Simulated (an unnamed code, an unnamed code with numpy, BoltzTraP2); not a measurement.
# Li2HN: band edges, effective masses and transport, part 3 of 4

Aim: where do the bands of Li2HN have their extrema, how heavy are electrons and holes, and what Seebeck coefficient follows?

unnamed code; DFT PBEsol, scalar-relativistic, plane waves, PAW.

So far. Step 5 (Bands over the whole zone): On this path the gap is indirect, 2.96 eV, with the valence top between Γ and Λ0 and the conduction bottom at R. The least direct gap is 3.50 eV. Step 8 (Curvature at the band edges): The refined gap is 2.954 eV, 17 meV under the value on the ground-state mesh, which misses an extremum.

## 9. Boltzmann transport at constant relaxation time

Boltzmann transport with one relaxation time: doping only moves the chemical potential, and τ drops out of the Seebeck and Hall coefficients.

This step: DFT PBEsol, scalar-relativistic, plane waves, PAW (unnamed code with numpy post-processing).

Numbers from this step:

```yaml
hole_density_of_states_mass_at_300_k: 3.35 m_e, all valleys
electron_density_of_states_mass_at_300_k: 0.728 m_e, all valleys; rough where light
gap_used: 2.954 eV
```

Rigid bands, constant relaxation time; rows that the mesh does not resolve are left out. Transport, by row, the first 40 of 46 rows:

| T (K) | doping (cm^-3, + holes) | mu - E_VBM (eV) | S x (uV/K) | S y (uV/K) | S z (uV/K) | sigma/tau x (1/(Ω m s)) | sigma/tau y (1/(Ω m s)) | sigma/tau z (1/(Ω m s)) | kappa_e/tau x (W/(m K s)) | kappa_e/tau y (W/(m K s)) | kappa_e/tau z (W/(m K s)) | S² sigma/tau x (W/(m K² s)) | S² sigma/tau y (W/(m K² s)) | S² sigma/tau z (W/(m K² s)) | R_H, B along z (cm³/C) | Lorenz number (1e-8 V²/K²) | conductivity mass (m_e) | minority/majority carriers | mean S with tau ~ 1/DOS (uV/K) |
| --- | --- | --- | --- | --- | --- | --- | --- | --- | --- | --- | --- | --- | --- | --- | --- | --- | --- | --- | --- |
| 300 | -1.00e21 | 3.393 | -30.9 | -26.5 | -31.8 | 4.47e19 | 6.24e19 | 6.12e19 | 3.24e14 | 4.49e14 | 4.44e14 | 4.28e10 | 4.39e10 | 6.19e10 | -0.00609 | 2.41 | 0.502 | 1.60e-58 | -12.5 |
| 300 | -3.00e20 | 3.168 | -50.7 | -49.3 | -50.5 | 1.36e19 | 2.09e19 | 1.86e19 | 9.64e13 | 1.48e14 | 1.32e14 | 3.49e10 | 5.10e10 | 4.76e10 | -0.0208 | 2.36 | 0.477 | 3.10e-54 | -29.7 |
| 300 | -1.00e19 | 2.948 | -259.1 | -256.5 | -259.6 | 4.71e17 | 7.62e17 | 6.43e17 | 2.70e12 | 4.31e12 | 3.69e12 | 3.17e10 | 5.02e10 | 4.33e10 | -0.624 | 1.9 | 0.451 | 4.60e-49 | -214.9 |
| 300 | -3.00e18 | 2.913 | -359.4 | -356.8 | -359.9 | 1.42e17 | 2.30e17 | 1.93e17 | 7.97e11 | 1.27e12 | 1.09e12 | 1.83e10 | 2.92e10 | 2.50e10 | -2.08 | 1.87 | 0.45 | 6.00e-48 | -313 |
| 300 | -1.00e18 | 2.883 | -453.1 | -450.5 | -453.6 | 4.72e16 | 7.66e16 | 6.43e16 | 2.65e11 | 4.22e11 | 3.62e11 | 9.69e9 | 1.55e10 | 1.32e10 | -6.25 | 1.86 | 0.449 | 5.60e-47 | -406 |
| 300 | -1.00e17 | 2.823 | -651 | -648.4 | -651.5 | 4.72e15 | 7.66e15 | 6.43e15 | 2.64e10 | 4.21e10 | 3.61e10 | 2.00e9 | 3.22e9 | 2.73e9 | -62.5 | 1.85 | 0.449 | 5.70e-45 | -603.6 |
| 300 | 1.00e17 | 0.1897 | 862.1 | 885.1 | 855.2 | 3.46e15 | 1.60e15 | 5.78e14 | 1.97e10 | 9.23e9 | 2.98e9 | 2.57e9 | 1.25e9 | 4.23e8 | 59.6 | 1.89 | 1.5 | 5.70e-45 | 802.5 |
| 300 | 1.00e18 | 0.1301 | 663.8 | 686.7 | 656.9 | 3.46e16 | 1.60e16 | 5.78e15 | 1.97e11 | 9.23e10 | 2.98e10 | 1.52e10 | 7.53e9 | 2.49e9 | 5.96 | 1.89 | 1.5 | 5.70e-47 | 604.2 |
| 300 | 3.00e18 | 0.1016 | 569.3 | 592.1 | 562.3 | 1.04e17 | 4.79e16 | 1.73e16 | 5.91e11 | 2.77e11 | 8.94e10 | 3.36e10 | 1.68e10 | 5.48e9 | 1.99 | 1.89 | 1.5 | 6.40e-48 | 509.7 |
| 300 | 1.00e19 | 0.0702 | 466 | 488.6 | 458.8 | 3.45e17 | 1.60e17 | 5.77e16 | 1.97e12 | 9.24e11 | 2.98e11 | 7.50e10 | 3.82e10 | 1.21e10 | 0.596 | 1.89 | 1.5 | 5.70e-49 | 406.6 |
| 300 | 3.00e19 | 0.0409 | 372.7 | 394.6 | 364.9 | 1.03e18 | 4.81e17 | 1.72e17 | 5.91e12 | 2.78e12 | 8.98e11 | 1.43e11 | 7.50e10 | 2.29e10 | 0.199 | 1.9 | 1.51 | 6.10e-50 | 313.7 |
| 300 | 1.00e20 | 0.0067 | 273.6 | 293.3 | 264 | 3.38e18 | 1.62e18 | 5.65e17 | 1.96e13 | 9.37e12 | 3.03e12 | 2.53e11 | 1.39e11 | 3.93e10 | 0.0598 | 1.92 | 1.52 | 4.90e-51 | 216.1 |
| 300 | 3.00e20 | -0.0297 | 190.4 | 205 | 177.9 | 9.76e18 | 4.92e18 | 1.60e18 | 5.80e13 | 2.87e13 | 9.30e12 | 3.54e11 | 2.07e11 | 5.07e10 | 0.0201 | 1.97 | 1.56 | 4.00e-52 | 137.5 |
| 300 | 1.00e21 | -0.0851 | 113.4 | 119.8 | 107.1 | 3.00e19 | 1.63e19 | 4.50e18 | 1.87e14 | 1.00e14 | 3.15e13 | 3.87e11 | 2.33e11 | 5.16e10 | 0.00608 | 2.1 | 1.66 | 1.40e-53 | 76.2 |
| 600 | -1.00e21 | 3.384 | -61.2 | -53.2 | -61.1 | 4.45e19 | 6.15e19 | 6.10e19 | 6.45e14 | 8.77e14 | 8.81e14 | 1.67e11 | 1.74e11 | 2.28e11 | -0.0061 | 2.4 | 0.506 | 2.10e-29 | -21.9 |
| 600 | -3.00e20 | 3.156 | -100.5 | -95.8 | -100.4 | 1.35e19 | 2.06e19 | 1.86e19 | 1.87e14 | 2.74e14 | 2.57e14 | 1.37e11 | 1.89e11 | 1.87e11 | -0.0208 | 2.27 | 0.481 | 5.60e-27 | -58.5 |
| 600 | -1.00e20 | 3.033 | -166 | -162.3 | -166.1 | 4.59e18 | 7.16e18 | 6.29e18 | 5.75e13 | 8.68e13 | 7.87e13 | 1.26e11 | 1.89e11 | 1.74e11 | -0.0624 | 2.06 | 0.469 | 1.80e-25 | -122.1 |
| 600 | -3.00e19 | 2.944 | -257.7 | -254.1 | -258 | 1.39e18 | 2.19e18 | 1.90e18 | 1.64e13 | 2.51e13 | 2.25e13 | 9.22e10 | 1.41e11 | 1.26e11 | -0.208 | 1.95 | 0.463 | 3.40e-24 | -210.1 |
| 600 | -1.00e19 | 2.88 | -348.7 | -345 | -349.1 | 4.64e17 | 7.34e17 | 6.34e17 | 5.39e12 | 8.25e12 | 7.37e12 | 5.64e10 | 8.73e10 | 7.73e10 | -0.624 | 1.91 | 0.462 | 3.50e-23 | -299.5 |
| 600 | -3.00e18 | 2.815 | -451.2 | -447.5 | -451.5 | 1.39e17 | 2.20e17 | 1.90e17 | 1.61e12 | 2.46e12 | 2.20e12 | 2.83e10 | 4.42e10 | 3.88e10 | -2.08 | 1.9 | 0.461 | 4.20e-22 | -401.3 |
| 600 | -1.00e18 | 2.757 | -545.5 | -541.7 | -545.8 | 4.64e16 | 7.36e16 | 6.35e16 | 5.35e11 | 8.19e11 | 7.31e11 | 1.38e10 | 2.16e10 | 1.89e10 | -6.24 | 1.89 | 0.461 | 3.80e-21 | -495.4 |
| 600 | -1.00e17 | 2.638 | -743.7 | -740 | -744.1 | 4.64e15 | 7.36e15 | 6.35e15 | 5.34e10 | 8.19e10 | 7.30e10 | 2.57e9 | 4.03e9 | 3.52e9 | -62.4 | 1.89 | 0.461 | 3.80e-19 | -693.5 |
| 600 | 1.00e17 | 0.445 | 962.8 | 974.7 | 966.7 | 2.99e15 | 1.58e15 | 4.81e14 | 3.15e10 | 1.68e10 | 6.08e9 | 2.77e9 | 1.50e9 | 4.49e8 | 60.6 | 1.79 | 1.67 | 3.80e-19 | 907.4 |
| 600 | 1.00e18 | 0.326 | 764.4 | 776.3 | 768.3 | 2.99e16 | 1.58e16 | 4.81e15 | 3.15e11 | 1.68e11 | 6.08e10 | 1.75e10 | 9.52e9 | 2.84e9 | 6.06 | 1.8 | 1.67 | 3.80e-21 | 709 |
| 600 | 3.00e18 | 0.2691 | 669.7 | 681.6 | 673.7 | 8.96e16 | 4.74e16 | 1.44e16 | 9.45e11 | 5.04e11 | 1.83e11 | 4.02e10 | 2.20e10 | 6.55e9 | 2.02 | 1.8 | 1.67 | 4.20e-22 | 614.4 |
| 600 | 1.00e19 | 0.2067 | 566.1 | 578 | 570.1 | 2.99e17 | 1.58e17 | 4.80e16 | 3.15e12 | 1.68e12 | 6.08e11 | 9.57e10 | 5.28e10 | 1.56e10 | 0.606 | 1.8 | 1.68 | 3.80e-23 | 510.9 |
| 600 | 3.00e19 | 0.1493 | 471.8 | 483.5 | 475.9 | 8.95e17 | 4.74e17 | 1.44e17 | 9.44e12 | 5.05e12 | 1.83e12 | 1.99e11 | 1.11e11 | 3.26e10 | 0.202 | 1.8 | 1.68 | 4.20e-24 | 416.8 |
| 600 | 1.00e20 | 0.0853 | 369.3 | 380.5 | 374 | 2.97e18 | 1.58e18 | 4.76e17 | 3.14e13 | 1.69e13 | 6.09e12 | 4.05e11 | 2.29e11 | 6.66e10 | 0.0606 | 1.81 | 1.68 | 3.60e-25 | 315.3 |
| 600 | 3.00e20 | 0.0233 | 278.1 | 288 | 284.3 | 8.77e18 | 4.72e18 | 1.40e18 | 9.38e13 | 5.09e13 | 1.83e13 | 6.78e11 | 3.92e11 | 1.13e11 | 0.0202 | 1.82 | 1.7 | 3.70e-26 | 226.6 |
| 600 | 1.00e21 | -0.0562 | 184.2 | 191.5 | 196.6 | 2.81e19 | 1.55e19 | 4.47e18 | 3.09e14 | 1.73e14 | 6.04e13 | 9.52e11 | 5.69e11 | 1.73e11 | 0.00608 | 1.88 | 1.76 | 2.40e-27 | 140.1 |
| 900 | -1.00e21 | 3.369 | -89.8 | -79.1 | -89.5 | 4.42e19 | 6.04e19 | 6.06e19 | 9.49e14 | 1.25e15 | 1.29e15 | 3.57e11 | 3.78e11 | 4.85e11 | -0.0061 | 2.35 | 0.512 | 1.50e-19 | -34.7 |
| 900 | -3.00e20 | 3.135 | -144.6 | -136 | -144.5 | 1.35e19 | 2.01e19 | 1.85e19 | 2.78e14 | 3.87e14 | 3.81e14 | 2.82e11 | 3.72e11 | 3.86e11 | -0.0207 | 2.23 | 0.487 | 1.00e-17 | -87.3 |
| 900 | -1.00e20 | 2.996 | -218.9 | -211.9 | -218.9 | 4.55e18 | 6.95e18 | 6.23e18 | 8.81e13 | 1.25e14 | 1.20e14 | 2.18e11 | 3.12e11 | 2.99e11 | -0.0623 | 2.09 | 0.477 | 1.90e-16 | -162.1 |
| 900 | -3.00e19 | 2.882 | -314.8 | -308.2 | -314.9 | 1.37e18 | 2.12e18 | 1.88e18 | 2.57e13 | 3.68e13 | 3.51e13 | 1.36e11 | 2.01e11 | 1.86e11 | -0.208 | 2.02 | 0.473 | 2.70e-15 | -257.2 |
| 900 | -1.00e19 | 2.791 | -407.2 | -400.7 | -407.3 | 4.58e17 | 7.08e17 | 6.27e17 | 8.48e12 | 1.22e13 | 1.16e13 | 7.59e10 | 1.14e11 | 1.04e11 | -0.623 | 2 | 0.471 | 2.60e-14 | -349.2 |
| 900 | -3.00e18 | 2.695 | -510.1 | -503.6 | -510.2 | 1.38e17 | 2.13e17 | 1.88e17 | 2.54e12 | 3.65e12 | 3.47e12 | 3.58e10 | 5.40e10 | 4.90e10 | -2.08 | 1.99 | 0.471 | 3.00e-13 | -451.9 |
| 900 | -1.00e18 | 2.609 | -604.5 | -598.1 | -604.7 | 4.58e16 | 7.10e16 | 6.28e16 | 8.44e11 | 1.22e12 | 1.15e12 | 1.67e10 | 2.54e10 | 2.29e10 | -6.23 | 1.99 | 0.471 | 2.70e-12 | -546.3 |
| 900 | -1.00e17 | 2.43 | -802.9 | -796.4 | -803 | 4.58e15 | 7.10e15 | 6.28e15 | 8.44e10 | 1.22e11 | 1.15e11 | 2.95e9 | 4.50e9 | 4.05e9 | -62.3 | 1.99 | 0.471 | 2.70e-10 | -744.6 |
| 900 | 1.00e17 | 0.7227 | 1016 | 1025 | 1034 | 2.72e15 | 1.51e15 | 4.61e14 | 3.96e10 | 2.31e10 | 8.39e9 | 2.80e9 | 1.59e9 | 4.93e8 | 61.2 | 1.69 | 1.8 | 2.70e-10 | 966.9 |
| 900 | 1.00e18 | 0.5441 | 817.2 | 827 | 835.3 | 2.72e16 | 1.51e16 | 4.61e15 | 3.96e11 | 2.31e11 | 8.39e10 | 1.81e10 | 1.03e10 | 3.22e9 | 6.12 | 1.69 | 1.8 | 2.70e-12 | 768.4 |

Mean of the diagonal. Seebeck coefficient against p-type doping:

| p-type doping (cm^-3) | 300 K (μV/K) | 600 K (μV/K) | 900 K (μV/K) |
| --- | --- | --- | --- |
| 1.0e17 | 868 | 968 | 1025 |
| 1.0e18 | 669 | 770 | 826 |
| 3.0e18 | 574 | 675 | 732 |
| 1.0e19 | 471 | 571 | 628 |
| 3.0e19 | 377 | 477 | 534 |
| 1.0e20 | 277 | 375 | 430 |
| 3.0e20 | 191 | 284 | 338 |
| 1.0e21 | 113 | 191 | 239 |

Table of density of states by energy, zero at the valence-band maximum; read off at these points:

energy (eV), density of states (states/eV/cell) and a bar:
```
     -1.4       1.93 #####################
     -1.2       2.19 ########################
     -1.0       2.61 ############################
     -0.8       2.78 ##############################
     -0.6       1.74 ###################
     -0.4       1.37 ###############
     -0.2       0.97 ##########
      0.0       0.02 
      0.2       0.00 
      0.4       0.00 
      0.6       0.00 
      0.8       0.00 
      1.0       0.00 
      1.2       0.00 
      1.4       0.00 
      1.6       0.00 
      1.8       0.00 
      2.0       0.00 
      2.2       0.00 
      2.4       0.00 
      2.6       0.00 
      2.8       0.00 
      3.0       0.03 
      3.2       0.07 #
      3.4       0.13 #
      3.6       0.23 ###
      3.8       0.31 ###
      4.0       0.41 ####
      4.2       0.54 ######
      4.4       0.63 #######
```

Settings: bands on 12×12×12 points, 1645 star functions (5 a point), sums on 72×81×63; no shift of the gap.

The thermal density-of-states mass of electrons, 0.73 mₑ, agrees with 0.73 mₑ from the curvature and the valley count.

## 10. The same bands in BoltzTraP2

A public code on the same bands checks the own sums.

This step: DFT PBEsol, scalar-relativistic, plane waves, PAW; rigid bands, constant relaxation time (BoltzTraP2 26.3.1).

Command:

```console
> btp2 -vv -n 2 interpolate -m 5 -e -0.2 -E 0.2 boltztrap.boltztrap
> btp2 -vv -n 2 integrate interpolation.bt2 300:801:250
```

Numbers of over 12 decimals in the logs are rounded to 6 here.

The program printed:

```text
[... loader messages cut ...]
INFO    │ successfully loaded a VASP calculation
INFO    │ Fermi energy: 0.168684
INFO    │ Number of independent second-order linear response tensors: 3
INFO    │ Nvalence (before BANDANA) = 12.0
INFO    │ BANDANA output
INFO    │ 3 -0.101985 0.030391 True
INFO    │ 4 0.016665 0.111935 True
INFO    │ 5 0.040595 0.114181 True
INFO    │ 6 0.223187 0.355708 True
INFO    │ 7 0.348640 0.462881 True
INFO    │ Nvalence (after BANDANA chops off low and high lying bands) = 6.0
INFO    │ there are 280 irreducible k points in the input
INFO    │ 1400 irreducible k points have been requested
INFO    │ 8 unique rotations
INFO    │ 11200 total k points in the sphere
INFO    │ 1559 irreducible k points have been generated
INFO    │ the interpolation took 0.161 s
INFO    │ about to save the results to <dir>
INFO    │ saving the results took 0.0367 s
INFO    │ successfully loaded a BT2 calculation
INFO    │ Fermi energy: 0.168684
INFO    │ sucessfully loaded interpolation.bt2
INFO    │ rebuilding the bands took 0.178 s
INFO    │ computing the DOS took 0.0781 s
INFO    │ smoothing the DOS took 0.000591 s
INFO    │ Temperatures: [300. 550. 800.]
INFO    │ Fermi level from DFT: 0.168684
INFO    │ Refined Fermi level: 0.168926
INFO    │ Intrinsic chemical potential for each T: [0.16892613 0.16892613 0.16892613]
INFO    │ Chemical potentials: [-0.07837894 -0.07790427 -0.0774296  ...  0.44186359  0.44233826
INFO    │   0.44281293]
INFO    │ computing the FD moments took 0.351 s
INFO    │ trace output file: interpolation.trace
INFO    │ conductivity/seebeck output file: interpolation.condtens
INFO    │ Hall coefficient output file: interpolation.halltens
INFO    │ JSON output file: interpolation.btj
```

The job ended after 4 s (2 threads of Arm Neoverse V2, shared host; peak memory 0.38 GiB).

(Continued in part 4 of 4.)

[Launcher and loader lines and one remark on files are left out of these logs.]

[Logs are printed without paths, hosts, clocks, repeated set-up lines and the standing remarks that a program may print on its own settings, such as how far it seeks lower states.]

[Hosts, paths, dates, database ids (printed as entryN), source tags and the programs' standing remarks are cut or masked in the printed files.]
